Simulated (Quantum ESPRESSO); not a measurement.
# Angle-resolved view of monolayer T-ZrS2, part 5 of 5

Wanted: the bands by layer, the work function or ionisation potential, and valence spectra of monolayer T-ZrS2.

Quantum ESPRESSO 7.5; DFT, PBEsol, plane waves, ultrasoft GBRV pseudopotentials, scalar-relativistic (the session's first sound run).

So far, gap on the k-mesh (eV): step 2 (relaxing the atoms) 1.03; step 3 (self-consistent run) 1.04; step 6 (with spin–orbit coupling: self-consistent run) 0.992.

## 8. With spin–orbit coupling

Level of this step: DFT, PBEsol, plane waves, norm-conserving PseudoDojo pseudopotentials, with spin-orbit coupling (Quantum ESPRESSO).

The bands are solved at chosen points on the fixed potential.

The input, bands.in:

```
&control
  calculation = 'bands'
  prefix = 'pes'
  outdir = './tmp'
  pseudo_dir = './pp'
  verbosity = 'high'
/
&system
  ibrav = 0
  nat = 3
  ntyp = 2
  ecutwfc = 66.0
  ecutrho = 264.0
  occupations = 'smearing'
  nbnd = 40
  smearing = 'fd'
  degauss = 0.00147
  noncolin = .true.
  lspinorb = .true.
/
&electrons
  conv_thr = 1.8e-08
  mixing_beta = 0.3
  electron_maxstep = 120
  mixing_mode = 'local-TF'
  diago_full_acc = .true.
/
ATOMIC_SPECIES
S 32.0600 S.upf
Zr 91.2240 Zr.upf
CELL_PARAMETERS angstrom
 3.629999010 0.000000000 0.000000000
 -1.814999510 3.143669900 0.000000000
 0.000000000 0.000000000 17.915638700
ATOMIC_POSITIONS crystal
S 0.333333330 0.666666670 0.580689330
Zr 0.000000000 0.000000000 0.500000000
S 0.666666670 0.333333330 0.419310670
K_POINTS crystal
61
 0.33333333 0.33333333 0.00000000 1
 0.31666667 0.31666667 0.00000000 1
 0.30000000 0.30000000 0.00000000 1
 0.28333333 0.28333333 0.00000000 1
 0.26666667 0.26666667 0.00000000 1
 0.25000000 0.25000000 0.00000000 1
 ! [... 53 more points ...]
 0.34166667 0.31666667 0.00000000 1
 0.33333333 0.33333333 0.00000000 1
```

On the command line:

```
$ OMP_NUM_THREADS=1 mpirun -n 4 pw.x -nk 4 -in bands.in > bands.out
```

What it wrote:

```text
[banner, memory and clock lines left out]
Program PWSCF v.7.5 starts

          URL

     Atomic positions and unit cell read from directory:
     ./tmp/pes.save/

     Message from routine setup:
     using ibrav=0 with symmetry is DISCOURAGED, use correct ibrav instead

     G-vector sticks info

     bravais-lattice index     =            0
     lattice parameter (alat)  =       6.8597  a.u.
     unit-cell volume          =    1379.6608 (a.u.)^3
     number of atoms/cell      =            3
     number of atomic types    =            2
     number of electrons       =        24.00
     number of Kohn-Sham states=           40
     kinetic-energy cutoff     =      66.0000  Ry
     charge density cutoff     =     264.0000  Ry
     Exchange-correlation= PBESOL
                           (   1   4  10   8   0   0   0)
     Non magnetic calculation with spin-orbit

     celldm(1)=   6.859704  celldm(2)=   0.000000  celldm(3)=   0.000000
     celldm(4)=   0.000000  celldm(5)=   0.000000  celldm(6)=   0.000000

     crystal axes: (cart. coord. in units of alat)
               a(1) = (   1.000000   0.000000   0.000000 )
               a(2) = (  -0.500000   0.866025   0.000000 )
               a(3) = (   0.000000   0.000000   4.935439 )

     reciprocal axes: (cart. coord. in units 2 pi/alat)
               b(1) = (  1.000000  0.577351 -0.000000 )
               b(2) = (  0.000000  1.154701  0.000000 )
               b(3) = (  0.000000 -0.000000  0.202616 )

     PseudoPot. # 1 for S  read from file:
     ./pp/S.upf
     Pseudo is Norm-conserving + core correction, Zval =  6.0
     Generated using ONCVPSP code by D. R. Hamann
     Using radial grid of 1146 points, 10 beta functions with:
                l(1) =   0
                l(2) =   0
                l(3) =   1
                l(4) =   1
                l(5) =   1
                l(6) =   1
                l(7) =   2
                l(8) =   2
                l(9) =   2
               l(10) =   2

     PseudoPot. # 2 for Zr read from file:
     ./pp/Zr.upf
     Pseudo is Norm-conserving + core correction, Zval = 12.0
     Generated using ONCVPSP code by D. R. Hamann
     Using radial grid of 1604 points, 10 beta functions with:
                l(1) =   0
                l(2) =   0
                l(3) =   1
                l(4) =   1
                l(5) =   1
                l(6) =   1
                l(7) =   2
                l(8) =   2
                l(9) =   2
               l(10) =   2

     atomic species   valence    mass     pseudopotential
     S                 6.00    32.06000     S ( 1.00)
     Zr               12.00    91.22400     Zr( 1.00)

     12 Sym. Ops., with inversion, found

                                    s                        frac. trans.

      isym =  1     identity

 cryst.   s( 1) = (     1          0          0      )
                  (     0          1          0      )
                  (     0          0          1      )

 cart.    s( 1) = (  1.0000000  0.0000000  0.0000000 )
                  (  0.0000000  1.0000000  0.0000000 )
                  (  0.0000000  0.0000000  1.0000000 )

      isym =  2     180 deg rotation - cart. axis [1,0,0]

 cryst.   s( 2) = (     1          0          0      )
                  (    -1         -1          0      )
                  (     0          0         -1      )

 cart.    s( 2) = (  1.0000000  0.0000000  0.0000000 )
                  (  0.0000000 -1.0000000  0.0000000 )
                  (  0.0000000  0.0000000 -1.0000000 )

      isym =  3     120 deg rotation - cryst. axis [0,0,1]

 cryst.   s( 3) = (     0          1          0      )
                  (    -1         -1          0      )
                  (     0          0          1      )

 cart.    s( 3) = ( -0.5000000 -0.8660258  0.0000000 )
                  (  0.8660250 -0.5000000  0.0000000 )
                  (  0.0000000  0.0000000  1.0000000 )

      isym =  4     120 deg rotation - cryst. axis [0,0,-1]

 cryst.   s( 4) = (    -1         -1          0      )
                  (     1          0          0      )
                  (     0          0          1      )

 cart.    s( 4) = ( -0.5000000  0.8660258  0.0000000 )
                  ( -0.8660250 -0.5000000  0.0000000 )
                  (  0.0000000  0.0000000  1.0000000 )

      isym =  5     180 deg rotation - cryst. axis [0,1,0]

 cryst.   s( 5) = (    -1         -1          0      )
[...]
cart.    s( 5) = ( -0.5000000 -0.8660258  0.0000000 )
[...]
isym =  6     180 deg rotation - cryst. axis [1,1,0]

 cryst.   s( 6) = (     0          1          0      )
[...]
cart.    s( 6) = ( -0.5000000  0.8660258  0.0000000 )
[...]
isym =  7     inversion

 cryst.   s( 7) = (    -1          0          0      )
[...]
cart.    s( 7) = ( -1.0000000 -0.0000000  0.0000000 )
[...]
isym =  8     inv. 180 deg rotation - cart. axis [1,0,0]

 cryst.   s( 8) = (    -1          0          0      )
[...]
cart.    s( 8) = ( -1.0000000 -0.0000000  0.0000000 )
[...]
isym =  9     inv. 120 deg rotation - cryst. axis [0,0,1]

 cryst.   s( 9) = (     0         -1          0      )
[...]
cart.    s( 9) = (  0.5000000  0.8660258  0.0000000 )
[...]
isym = 10     inv. 120 deg rotation - cryst. axis [0,0,-1]

 cryst.   s(10) = (     1          1          0      )
[...]
cart.    s(10) = (  0.5000000 -0.8660258  0.0000000 )
[...]
isym = 11     inv. 180 deg rotation - cryst. axis [0,1,0]

 cryst.   s(11) = (     1          1          0      )
                  (     0         -1          0      )
                  (     0          0          1      )

 cart.    s(11) = (  0.5000000  0.8660258  0.0000000 )
                  (  0.8660250 -0.5000000  0.0000000 )
                  (  0.0000000  0.0000000  1.0000000 )

      isym = 12     inv. 180 deg rotation - cryst. axis [1,1,0]

 cryst.   s(12) = (     0         -1          0      )
                  (    -1          0          0      )
                  (     0          0          1      )

 cart.    s(12) = (  0.5000000 -0.8660258  0.0000000 )
                  ( -0.8660250 -0.5000000  0.0000000 )
                  (  0.0000000  0.0000000  1.0000000 )

   Cartesian axes

     site n.     atom                  positions (alat units)
         1        S      tau(   1) = (  -0.0000000   0.5773500   2.8659568  )
         2        Zr     tau(   2) = (   0.0000000   0.0000000   2.4677195  )
         3        S      tau(   3) = (   0.5000000   0.2886750   2.0694822  )

[...]
2        Zr     tau(   2) = (  0.0000000  0.0000000  0.5000000  )
         3        S      tau(   3) = (  0.6666667  0.3333333  0.4193107  )

     number of k points=    61  Fermi-Dirac smearing, width (Ry)=  0.0015
                       cart. coord. in units 2pi/alat
        k(    1) = (   0.3333333   0.5773505   0.0000000), wk =   0.0163934
        k(    2) = (   0.3166667   0.5484830   0.0000000), wk =   0.0163934
        k(    3) = (   0.3000000   0.5196155   0.0000000), wk =   0.0163934
        k(    4) = (   0.2833333   0.4907480   0.0000000), wk =   0.0163934
        k(    5) = (   0.2666667   0.4618804   0.0000000), wk =   0.0163934
        k(    6) = (   0.2500000   0.4330129   0.0000000), wk =   0.0163934
        k(    7) = (   0.2333333   0.4041454   0.0000000), wk =   0.0163934
        k(    8) = (   0.2166667   0.3752779   0.0000000), wk =   0.0163934
        k(    9) = (   0.2000000   0.3464103   0.0000000), wk =   0.0163934
        k(   10) = (   0.1833333   0.3175428   0.0000000), wk =   0.0163934
        k(   11) = (   0.1666667   0.2886753   0.0000000), wk =   0.0163934
        k(   12) = (   0.1500000   0.2598077   0.0000000), wk =   0.0163934
        k(   13) = (   0.1333333   0.2309402   0.0000000), wk =   0.0163934
        k(   14) = (   0.1166667   0.2020727   0.0000000), wk =   0.0163934
        k(   15) = (   0.1000000   0.1732052   0.0000000), wk =   0.0163934
        k(   16) = (   0.0833333   0.1443376   0.0000000), wk =   0.0163934
[...]
cryst. coord.
[...]
k(   54) = (   0.3916667   0.2166667   0.0000000), wk =   0.0163934
        k(   55) = (   0.3833333   0.2333333   0.0000000), wk =   0.0163934
        k(   56) = (   0.3750000   0.2500000   0.0000000), wk =   0.0163934
        k(   57) = (   0.3666667   0.2666667   0.0000000), wk =   0.0163934
        k(   58) = (   0.3583333   0.2833333   0.0000000), wk =   0.0163934
        k(   59) = (   0.3500000   0.3000000   0.0000000), wk =   0.0163934
        k(   60) = (   0.3416667   0.3166667   0.0000000), wk =   0.0163934
        k(   61) = (   0.3333333   0.3333333   0.0000000), wk =   0.0163934

     Dense  grid:    99913 G-vectors     FFT dimensions: (  36,  36, 180)

     Dynamical RAM for                 wfc:      15.25 MB

     Dynamical RAM for     wfc (w. buffer):      15.25 MB

     Dynamical RAM for           str. fact:       3.05 MB

     Dynamical RAM for           local pot:       0.00 MB

     Dynamical RAM for          nlocal pot:      19.44 MB

     Dynamical RAM for                qrad:       6.83 MB

     Dynamical RAM for          rho,v,vnew:      39.65 MB

     Dynamical RAM for           G-vectors:       6.48 MB

     Dynamical RAM for          h,s,v(r/c):       0.29 MB

     Dynamical RAM for          <psi|beta>:       0.12 MB

     Dynamical RAM for                 psi:      30.50 MB

     Dynamical RAM for                hpsi:      30.50 MB

     Dynamical RAM for      wfcinit/wfcrot:      22.91 MB

     The potential is recalculated from file :
     ./tmp/pes.save/charge-density

     Starting wfcs are   36 randomized atomic wfcs +    4 random wfcs

     Band Structure Calculation
     Davidson diagonalization with overlap

     Computing kpt #:     1  of    16 on this pool

     Computing kpt #:     2  of    16 on this pool

     Computing kpt #:     3  of    16 on this pool

     Computing kpt #:     4  of    16 on this pool

     Computing kpt #:     5  of    16 on this pool

     Computing kpt #:     6  of    16 on this pool

     Computing kpt #:     7  of    16 on this pool

     Computing kpt #:     8  of    16 on this pool

     Computing kpt #:     9  of    16 on this pool

     Computing kpt #:    10  of    16 on this pool

     Computing kpt #:    11  of    16 on this pool

     Computing kpt #:    12  of    16 on this pool

     Computing kpt #:    13  of    16 on this pool

     Computing kpt #:    14  of    16 on this pool

     Computing kpt #:    15  of    16 on this pool

     Computing kpt #:    16  of    16 on this pool

     ethr =  7.50E-11,  avg # of iterations = 53.4

     End of band structure calculation

          k = 0.3333 0.5774 0.0000 ( 12537 PWs)   bands (ev):

   -50.5892 -50.5892 -29.9364 -29.9364 -28.2341 -28.2341 -28.1507 -28.1507
   -13.2465 -13.2465 -13.2152 -13.2152  -5.3316  -5.3316  -5.3051  -5.3051
    -5.1566  -5.1566  -3.8376  -3.8376  -3.8343  -3.8343  -3.5719  -3.5719
     0.4445   0.4445   1.2062   1.2062   1.2717   1.2717   3.4679   3.4679
     3.4832   3.4832   6.6803   6.6803   7.1055   7.1055   7.1268   7.1268

          k = 0.3167 0.5485 0.0000 ( 12541 PWs)   bands (ev):

   -50.5893 -50.5893 -29.9361 -29.9361 -28.2342 -28.2342 -28.1496 -28.1496
   -13.2648 -13.2648 -13.2023 -13.2023  -5.4170  -5.4170  -5.3143  -5.3143
    -5.0391  -5.0391  -3.8847  -3.8847  -3.8297  -3.8297  -3.5322  -3.5322
     0.4290   0.4290   1.1559   1.1559   1.3330   1.3330   3.3035   3.3035
     3.6672   3.6672   6.6671   6.6671   6.8806   6.8806   7.0343   7.0343

          k = 0.3000 0.5196 0.0000 ( 12543 PWs)   bands (ev):

   -50.5896 -50.5896 -29.9350 -29.9350 -28.2340 -28.2340 -28.1467 -28.1467
   -13.2902 -13.2902 -13.1946 -13.1946  -5.5286  -5.5286  -5.3047  -5.3047
    -4.8713  -4.8713  -3.9606  -3.9606  -3.8465  -3.8465  -3.4444  -3.4444
     0.3983   0.3983   1.0751   1.0751   1.4286   1.4286   3.1549   3.1549
     3.8663   3.8663   6.6238   6.6238   6.6492   6.6492   6.8623   6.8623

          k = 0.2833 0.4907 0.0000 ( 12519 PWs)   bands (ev):

   -50.5901 -50.5901 -29.9331 -29.9331 -28.2327 -28.2327 -28.1425 -28.1425
[...]
k = 0.2667 0.4619 0.0000 ( 12537 PWs)   bands (ev):

[...]
k = 0.2500 0.4330 0.0000 ( 12547 PWs)   bands (ev):

[...]
k = 0.2333 0.4041 0.0000 ( 12539 PWs)   bands (ev):

[...]
k = 0.2167 0.3753 0.0000 ( 12525 PWs)   bands (ev):

[...]
k = 0.2000 0.3464 0.0000 ( 12509 PWs)   bands (ev):

[...]
k = 0.1833 0.3175 0.0000 ( 12499 PWs)   bands (ev):

[...]
k = 0.1667 0.2887 0.0000 ( 12471 PWs)   bands (ev):

[...]
k = 0.1500 0.2598 0.0000 ( 12445 PWs)   bands (ev):

[...]
k = 0.1333 0.2309 0.0000 ( 12451 PWs)   bands (ev):

[...]
k = 0.1167 0.2021 0.0000 ( 12459 PWs)   bands (ev):

[...]
k = 0.1000 0.1732 0.0000 ( 12441 PWs)   bands (ev):

[...]
k = 0.0833 0.1443 0.0000 ( 12451 PWs)   bands (ev):

[...]
k = 0.3917 0.4763 0.0000 ( 12515 PWs)   bands (ev):

[...]
k = 0.3833 0.4907 0.0000 ( 12511 PWs)   bands (ev):

[...]
k = 0.3750 0.5052 0.0000 ( 12517 PWs)   bands (ev):

[...]
k = 0.3667 0.5196 0.0000 ( 12535 PWs)   bands (ev):

[...]
k = 0.3583 0.5340 0.0000 ( 12553 PWs)   bands (ev):

[...]
k = 0.3500 0.5485 0.0000 ( 12537 PWs)   bands (ev):

[...]
k = 0.3417 0.5629 0.0000 ( 12537 PWs)   bands (ev):

[...]
-5.1129  -5.1129  -3.8466  -3.8466  -3.8374  -3.8374  -3.5608  -3.5608
     0.4388   0.4388   1.1954   1.1954   1.2871   1.2871   3.3892   3.3892
     3.5673   3.5673   6.6764   6.6764   6.9614   6.9614   7.1906   7.1906

          k = 0.3333 0.5774 0.0000 ( 12537 PWs)   bands (ev):

   -50.5892 -50.5892 -29.9364 -29.9364 -28.2341 -28.2341 -28.1507 -28.1507
   -13.2465 -13.2465 -13.2152 -13.2152  -5.3316  -5.3316  -5.3051  -5.3051
    -5.1566  -5.1566  -3.8376  -3.8376  -3.8343  -3.8343  -3.5719  -3.5719
     0.4445   0.4445   1.2062   1.2062   1.2717   1.2717   3.4679   3.4679
     3.4832   3.4832   6.6803   6.6803   7.1055   7.1055   7.1268   7.1268

     XML data file, pseudopotentials, collected wavefunctions

                                        0.00s GPU  (     916 calls)
```

Elapsed: 12 min, on 4 MPI ranks of Intel Xeon at 2.50GHz (Skylake/Cascade Lake), shared host; 46 min of CPU time.

This step gave:

- gap on the path: 0.9921 eV
- least direct gap on the path: 1.574 eV
- valence top on path: 7.00e-4 eV

Electronic bands along the path, in eV, zero at the valence-band maximum; v1 is the highest filled band, c1 the lowest empty one:

```tsv
point	v4	v3	v2	v1	c1	c2	c3	c4
K	-1.94	-1.94	-1.68	-1.68	2.34	2.34	3.10	3.10
halfway	-1.65	-1.65	-0.57	-0.57	2.00	2.00	2.29	2.29
Γ	-0.08	-0.08	0.00	0.00	1.57	1.57	1.58	1.58
halfway	-0.94	-0.94	-0.54	-0.54	1.37	1.37	2.81	2.81
M	-1.27	-1.27	-0.99	-0.99	0.99	0.99	3.40	3.40
halfway	-1.90	-1.90	-1.33	-1.33	1.73	1.73	3.31	3.31
K	-1.94	-1.94	-1.68	-1.68	2.34	2.34	3.10	3.10
```

The path shows an indirect gap of 0.99 eV (valence top at Γ, conduction bottom at M). The least direct gap is 1.57 eV.

## 9. Results

| Item | Value |
| --- | --- |
| ionisation potential | 6.38 eV |
| electron affinity (Kohn–Sham) | 5.34 eV |

The valence top of monolayer T-ZrS2 lies 6.38 eV below the vacuum and the lowest empty level 5.34 eV without spin–orbit coupling (6.33 and 5.34 eV with it). The gap on the path is indirect, from Γ to M; with spin–orbit coupling it is indirect, from Γ to M, 0.99 eV. The in-plane lattice is the parent's, not this functional's own, and band edges are sensitive to such strain. The affinity uses the Kohn–Sham gap, which is too small, so the true affinity is lower and the true ionisation potential usually higher.

[Logs are printed without paths, hosts, clocks, repeated set-up lines and the standing remarks that a program may print on its own settings, such as how far it seeks lower states.]

[Hosts, paths, dates, database ids (printed as entryN), source tags and the programs' standing remarks are cut or masked in the printed files.]

[Maps of the electrostatic potential energy from the unnamed code leave out the sawtooth potential of an applied field or a dipole correction, so their vacuum need not be flat; work functions include it.]
